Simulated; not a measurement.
# Li3VO4 (Pmn2_1): C_O, q = −1, part 2 of 2

How does the lattice of Li3VO4 (Pmn2_1) respond to C_O at charge −1, and which states lie at the filling edge? The model is a cell of 64 host atoms with 1 O taken out and 1 C put in.

Plane-wave PAW DFT, PBEsol; relaxation and single points of a defect supercell at fixed charge in a uniform background.

So far: Starting point; Relaxing the atoms, PBEsol.

## Step 2: Relaxing the atoms, PBEsol (continued)

Level of this step: plane-wave PAW DFT, PBEsol; relaxation of all atoms of a defect supercell at fixed charge in a uniform background.

Step by step:

| step | energy less that of the first step (eV) | largest force component (eV/Å) |
| --- | --- | --- |
| 1 | 0.0000 | 3.8134 |
| 2 | -1.2236 | 1.8247 |
| 3 | -1.6210 | 0.4815 |
| 4 | -1.6779 | 0.1666 |
| 5 | -1.6841 | 0.0962 |
| 6 | -1.6877 | 0.0922 |
| 7 | -1.6895 | 0.0905 |
| 8 | -1.6907 | 0.0232 |
| 9 | -1.6908 | 0.0110 |

The atoms that moved most (Å, from the sites as typed, ahead of the random displacement, the mean shift of all atoms taken out):

| atom | dx | dy | dz | length |
| --- | --- | --- | --- | --- |
| Li13 | -0.072 | 0.044 | 0.345 | 0.355 |
| O61 | -0.117 | 0.083 | -0.116 | 0.185 |
| V32 | -0.130 | 0.082 | -0.055 | 0.164 |
| Li24 | 0.102 | -0.007 | -0.039 | 0.109 |
| C52 | -0.044 | 0.051 | -0.085 | 0.108 |
| O56 | -0.027 | 0.102 | -0.006 | 0.106 |
| Li10 | 0.057 | -0.071 | -0.035 | 0.098 |
| O47 | -0.090 | -0.027 | -0.011 | 0.095 |

The largest force component ends at 0.0110 eV/Å, within the tolerance of 0.02 eV/Å. The energy fell by 1.69 eV, counted from the randomly displaced start.

Neighbours of C52 at the end:

| atom | distance (Å) |
| --- | --- |
| V32 | 1.795 |
| Li10 | 2.072 |
| Li24 | 2.077 |
| Li16 | 2.100 |
| Li13 | 2.530 |
| O61 | 2.846 |
| O56 | 2.860 |
| O47 | 2.875 |

## Step 3: Levels and charges at this geometry

This run also reports how far each state near the gap is spread, and the spin density at the nuclei.

qm1_M1.point/input.yaml

```yaml
crystal:
  checkpoint: "../qm1_M1.relax.run"
  host: checkpoint
total_charge: -1
basis:
  ecutwfc: 420
  xc_grid: 2
hamiltonian:
  xc: pbesol
kpoints:
  mp_grid: { grid: [1, 1, 1] }
magnetization:
  spin_polarized: true
  initial_magnetization: 1
  spin_locking: { lock_magnetization: hard }
scf:
  occupations: { method: fermi_dirac, width: 0.01 }
  max_iter: 80
output:
  forces: true
  eigenvalues: true
  charged_corrections:
    epsilon: [3.25, 3.13, 3.33]
    static_epsilon: [6.65, 6.29, 7.7]
    defect_position: [0.645462, 0.66861, 0.702971]
  eigenstates: { localisation: true }
  populations: true
  efg: {}
checkpoint:
  read: "../qm1_M1.relax.run"
  write: "../qm1_M1.point.run"
  compress: false
  write_wavefunctions: false
  write_every: 100000
```

Run with:

```
$ dft run input.yaml --threads 2 --pin off --max-ram 3768MiB --backend cpu --events-out ev --progress --plain --runs-dir out
```

Numbers of over 12 decimals in the logs are rounded to 6 here.

What it wrote:

```text
[...]
crystal.checkpoint: the structure is that of <dir>, a `relax` run, at its step 9: its result, under pbesol at a charge of -1 e; 64 atoms read, 0 with a starting moment; crystal.structure_sha256 for this input is
[...]
Crystal: 64 atoms, lattice volume = 670.475 Å³
Basis set: ecut = 420 eV, 13091 PW (Γ), exchange–correlation on 144×144×144 points (8 copies of the dense FFT grid, shifted against one another)
Bands: 248, of which v1, the nominal top of the filled ones, is band 184 counted from 1 (183 counted from 0)
Symmetry: 1 space group operations
[...]
k-points: 1
[...]
Stability of the state it starts from, as read at its close in the collinear treatment: not read negative (Ritz values of 1 − χ₀K, real part plus size of imaginary part, from 0.54 to 0.68, by its mixing steps under no symmetry); [...]
Starting moments: Σ|m| = 1 μB on 64 of 64 sites; this step starts from the density that it was given
[...]
iter 1 solved again at ethr=6.58e-12 eV; its pass at ethr=3.10e-3 eV (dr2=2.41e-8 eV) is discarded
[...]
SCF iter   2: F=-45647.116039 eV  HF=-45647.116039 eV  |F-HF|=1.08e-9  |Δ(HF+E_count)|=   2.61e-9  Δρ=3.37e-7 (↑2.91e-7 ↓3.37e-7)  dr2=3.36e-9  dr2_m=6.29e-11  M=1.000 μB ∫|m|=1.106 μB  ethr=6.58e-12  ⟨swp⟩=2.0  Hψ=871  notcnv=0
SCF 1 converged in 2 iterations: F = -45647.116039 eV  dr2 = 3.36e-9
[...]
SCF converged after 2 iterations
Magnetization: 1.0000 μB (184.0000 up, 183.0000 down)
Absolute magnetization: 1.1249 μB (∫|ρ↑−ρ↓|, with the PAW one-centre terms)
[...]
Per-site moments (μB) at R_I (Å): [(-6.228609358855564e-5, 0.764517), (1.9343963338717358e-5, 0.801396), (1.077577004425435e-5, 0.797878), [... 61 left out ...]
Free energy (F): -45647.116039 eV
[...]
Internal energy: -45647.116039 eV  (E = F + TS)
E sigma→0 (E₀):  -45647.116039 eV
Fermi energy:    5.831091 (↑ 6.216078, ↓ 5.831091) eV
[...]
--- Forces (eV/Å), atoms counted from 1 ---
  atom   1  Li     0.00048088     0.00107749     0.00044037
  atom   2  Li     0.00116635     0.00081845     0.00210595
  [... 7 atoms left out ...]
  atom  10  Li     0.00023895     0.00002409     0.00038809
  [... 2 atoms left out ...]
  atom  13  Li    -0.00641098     0.00468994     0.00202534
  [... 2 atoms left out ...]
  atom  16  Li     0.00011981     0.00250667     0.00090686
  [... 7 atoms left out ...]
  atom  24  Li    -0.00123561     0.00091426     0.00076970
  [... 7 atoms left out ...]
  atom  32  V     -0.00455133     0.00257073    -0.00780295
  [... 11 atoms left out ...]
  atom  44  O     -0.00389176     0.00212416     0.00140032
  [... 2 atoms left out ...]
  atom  47  O      0.00512013     0.00215256    -0.00493633
  [... 4 atoms left out ...]
  atom  52  C      0.00445383    -0.00500618     0.00151981
  [... 3 atoms left out ...]
  atom  56  O      0.00024972    -0.00520737    -0.00232426
  [... 4 atoms left out ...]
  atom  61  O     -0.00075199    -0.00040874     0.00412768
  [... 3 atoms left out ...]
  max |Σ_I F_I| component: 1.22e-5 eV/Å
--- PAW observables at the nuclei: V_zz in 10²¹ V/m², potentials from the cell's mean, atoms counted from 1 ---
  [... 18 lines on atoms farther from the defect left out ...]
  atom  10  Li V_zz =    +0.064437   η = 0.6049   by run symmetry: allowed
            electrostatic potential = -167.927853 V   contact ρ = 93.121362 e/Å³   contact ρ_s (e/Å³): all electrons +0.109877, valence +0.109645
  [... 4 lines on atoms farther from the defect left out ...]
  atom  13  Li V_zz =    -0.133812   η = 0.1391   by run symmetry: allowed
[...]
atom  16  Li V_zz =    -0.066333   η = 0.5913   by run symmetry: allowed
[...]
atom  24  Li V_zz =    -0.057330   η = 0.6170   by run symmetry: allowed
[...]
atom  32  V  V_zz =    +2.254107   η = 0.8387   by run symmetry: allowed
[...]
atom  44  O  V_zz =    +1.558949   η = 0.3621   by run symmetry: allowed
[...]
atom  47  O  V_zz =    +0.382951   η = 0.9138   by run symmetry: allowed
[...]
atom  52  C  V_zz =    +5.509173   η = 0.4410   by run symmetry: allowed
[...]
atom  56  O  V_zz =    -0.606931   η = 0.5510   by run symmetry: allowed
[...]
atom  61  O  V_zz =    -3.218684   η = 0.4452   by run symmetry: allowed
[...]
F Makov-Payne    = n/a  (the rows are of the electrons' constant alone; dft place-levels tells what screens the charge)
[...]
--- Band table (eV) ---
[...]
--- Löwdin populations: 64 sites ---
  site symbol       q [e]    m [muB]
     0     Li      2.2665     0.0001
     1     Li      2.2639    -0.0000
  [... 7 atoms left out ...]
     9     Li      2.2901     0.0084
  [... 2 atoms left out ...]
    12     Li      2.2675    -0.0009
  [... 2 atoms left out ...]
    15     Li      2.2945    -0.0029
  [... 7 atoms left out ...]
    23     Li      2.2910     0.0053
  [... 7 atoms left out ...]
    31      V     11.8821     0.0601
  [... 11 atoms left out ...]
    43      O      6.8143     0.0028
  [... 2 atoms left out ...]
    46      O      6.8944     0.0791
  [... 4 atoms left out ...]
    51      C      4.9665     0.7492
  [... 3 atoms left out ...]
    55      O      6.8958     0.0746
  [... 4 atoms left out ...]
    60      O      6.9412    -0.0080
  [... 3 atoms left out ...]
  spilling = 0.006353 (of n_electrons = 367.000000)
```

Run time: 28 s. Hardware: 2 threads of Arm Neoverse V1, shared host; peak memory 1.3 GiB.

States next to the filling edge at the first k-point, on the run's own zero (eigenstates.tsv). The participation number counts the atoms that a state is spread over, of 64; bands count from 0.

| spin | band | energy (eV) | occupation | participation | largest share on | share |
| --- | --- | --- | --- | --- | --- | --- |
| down | 177 | 2.953 | 1.00 | 11.1 | O61 | 0.23 |
| down | 178 | 2.996 | 1.00 | 19.0 | O64 | 0.11 |
| down | 179 | 3.066 | 1.00 | 9.0 | O49 | 0.23 |
| down | 180 | 3.281 | 1.00 | 4.8 | O61 | 0.33 |
| down | 181 | 5.128 | 1.00 | 3.0 | C52 | 0.51 |
| down | 182 | 5.636 | 1.00 | 4.1 | C52 | 0.45 |
| down | 183 | 6.026 | 0.00 | 3.9 | C52 | 0.45 |
| down | 184 | 7.053 | 0.00 | 6.2 | V31 | 0.34 |
| down | 185 | 7.067 | 0.00 | 6.4 | V31 | 0.33 |
| down | 186 | 7.122 | 0.00 | 7.6 | V30 | 0.25 |
| down | 187 | 7.133 | 0.00 | 7.5 | V30 | 0.29 |
| up | 178 | 2.984 | 1.00 | 18.6 | O64 | 0.11 |
| up | 179 | 3.060 | 1.00 | 8.4 | O49 | 0.25 |
| up | 180 | 3.254 | 1.00 | 4.8 | O61 | 0.34 |
| up | 181 | 4.836 | 1.00 | 2.9 | C52 | 0.53 |
| up | 182 | 4.892 | 1.00 | 3.3 | C52 | 0.52 |
| up | 183 | 5.383 | 1.00 | 3.8 | C52 | 0.47 |
| up | 184 | 7.051 | 0.00 | 6.3 | V31 | 0.33 |
| up | 185 | 7.066 | 0.00 | 6.6 | V31 | 0.32 |
| up | 186 | 7.120 | 0.00 | 7.6 | V30 | 0.25 |
| up | 187 | 7.131 | 0.00 | 7.4 | V30 | 0.30 |
| up | 188 | 7.155 | 0.00 | 9.3 | V25 | 0.23 |

Under PBEsol at the zone centre alone, the highest filled state is spin down, spread over 4 of 64 atoms, and the lowest empty one, 0.39 eV above it, is spin down, spread over 4 of 64 atoms.

Löwdin populations of the atoms near the centre, and their excess over far atoms of the same element, which can also hold differences between inequivalent host sites (the log counts sites from 0):

| atom | distance from the centre (Å) | electrons | excess |
| --- | --- | --- | --- |
| C52 | 0.10 | 4.966 | - |
| V32 | 1.88 | 11.882 | 0.190 |
| Li16 | 2.01 | 2.294 | 0.030 |
| Li10 | 2.04 | 2.290 | 0.025 |
| Li24 | 2.08 | 2.291 | 0.026 |
| Li13 | 2.61 | 2.267 | 0.003 |
| O47 | 2.91 | 6.894 | 0.077 |
| O56 | 2.92 | 6.896 | 0.078 |

The largest moments in the atoms' spheres: C52 0.35, O47 0.06, O56 0.06, V32 0.03, Li10 0.01, Li24 0.01 μB.

Contact couplings A = (2/3) μ0 ge μB gN μN ρs / (2S h), for each element's most abundant magnetic isotope:

| atom | isotope | distance from the centre (Å) | contact spin density (e/Å³) | A (MHz) |
| --- | --- | --- | --- | --- |
| Li10 | 7Li | 2.04 | 0.110 | 28.3 |
| V32 | 51V | 1.88 | -0.125 | -21.8 |
| Li24 | 7Li | 2.08 | 0.0822 | 21.2 |
| C52 | 13C | 0.10 | 0.0564 | 9.4 |
| O40 | 17O | 3.19 | 0.0621 | -5.6 |
| O54 | 17O | 3.30 | 0.0577 | -5.2 |
| V30 | 51V | 4.86 | 0.0184 | 3.2 |
| Li23 | 7Li | 4.65 | 0.0115 | 3.0 |
| O47 | 17O | 2.91 | 0.0324 | -2.9 |
| O56 | 17O | 2.92 | 0.0298 | -2.7 |

From the caveats of place-levels on the PBEsol run of this state at the zone centre alone, each cut to its opening words:

- charge −1 (1 μB): how wide its charge is, is not read beside other atoms or cores, and a band state would take no correction
- charge −1 (1 μB): its only k-point is the zone centre, where a defect's energies can be off by tenths of an eV or more
- charge −1 (1 μB): the far atoms show a dipole or second moment of the defect's charge, for which the correction takes or leaves out 0.068 eV: further moments aren't read, and [...]
- charge −1 (1 μB): flagged: stability check not made

## Step 4: Outcome

| Quantity | Value |
| --- | --- |
| charge | −1 |
| total moment | 1.00 μB, locked in the input |
| energy gained in the first finished relaxation of this state as set up | 1.69 eV, from the randomly displaced start |
| largest displacement from the ideal sites | 0.36 Å |
| neighbours of C52 | V 1.79, Li 2.07, Li 2.08, Li 2.10, Li 2.53, O 2.85, O 2.86, O 2.87 Å |
| correction by place-levels, image charge and alignment (PBEsol) | 0.31 eV |
| move of C52 off its site | 0.11 Å |
| highest filled state at the first k-point | spin down, spread over 4 of 64 atoms |
| lowest empty state at the first k-point | 0.39 eV above it, spin down, spread over 4 of 64 atoms |
| largest contact hyperfine coupling | 28 MHz (7Li, Li10) |

**Reading.** At charge −1 the cell relaxes by 1.69 eV from its start (a figure that depends in part on that start) in its first finished relaxation; after the last one (PBEsol) atoms stand up to 0.36 Å from the ideal sites; at the first k-point the highest filled state is spread over 4 of 64 atoms and the lowest empty one lies 0.39 eV above it. place-levels (PBEsol) holds charge −1 at 1 μB, and puts (0/−1) at 2.95 eV and (−1/−2) at 3.91 eV above the valence top, with a gap of 4.12 eV. The energy fell by 1.691 eV from the randomly displaced start; against the sites as typed, Li13 ends farthest off, by 0.36 Å, once the mean shift is taken out. What this leaves open: sampling at the zone centre alone can move energies of charged and open-shell states by tenths of an eV or more in cells of this size; PBEsol makes the gap too small and tends to spread out bound carriers.

[Logs are printed without paths, hosts, clocks, repeated set-up lines and the standing remarks that a program may print on its own settings, such as how far it seeks lower states.]

[Hosts, paths, dates, database ids (printed as entryN), source tags and the programs' standing remarks are cut or masked in the printed files.]

[A defect's name tells the site on which it was built; relaxed atoms can leave that site.]

[For some hosts the program warned that the k-mesh of the response run may be too coarse for force constants and the static dielectric constant; such warnings are not shown here.]
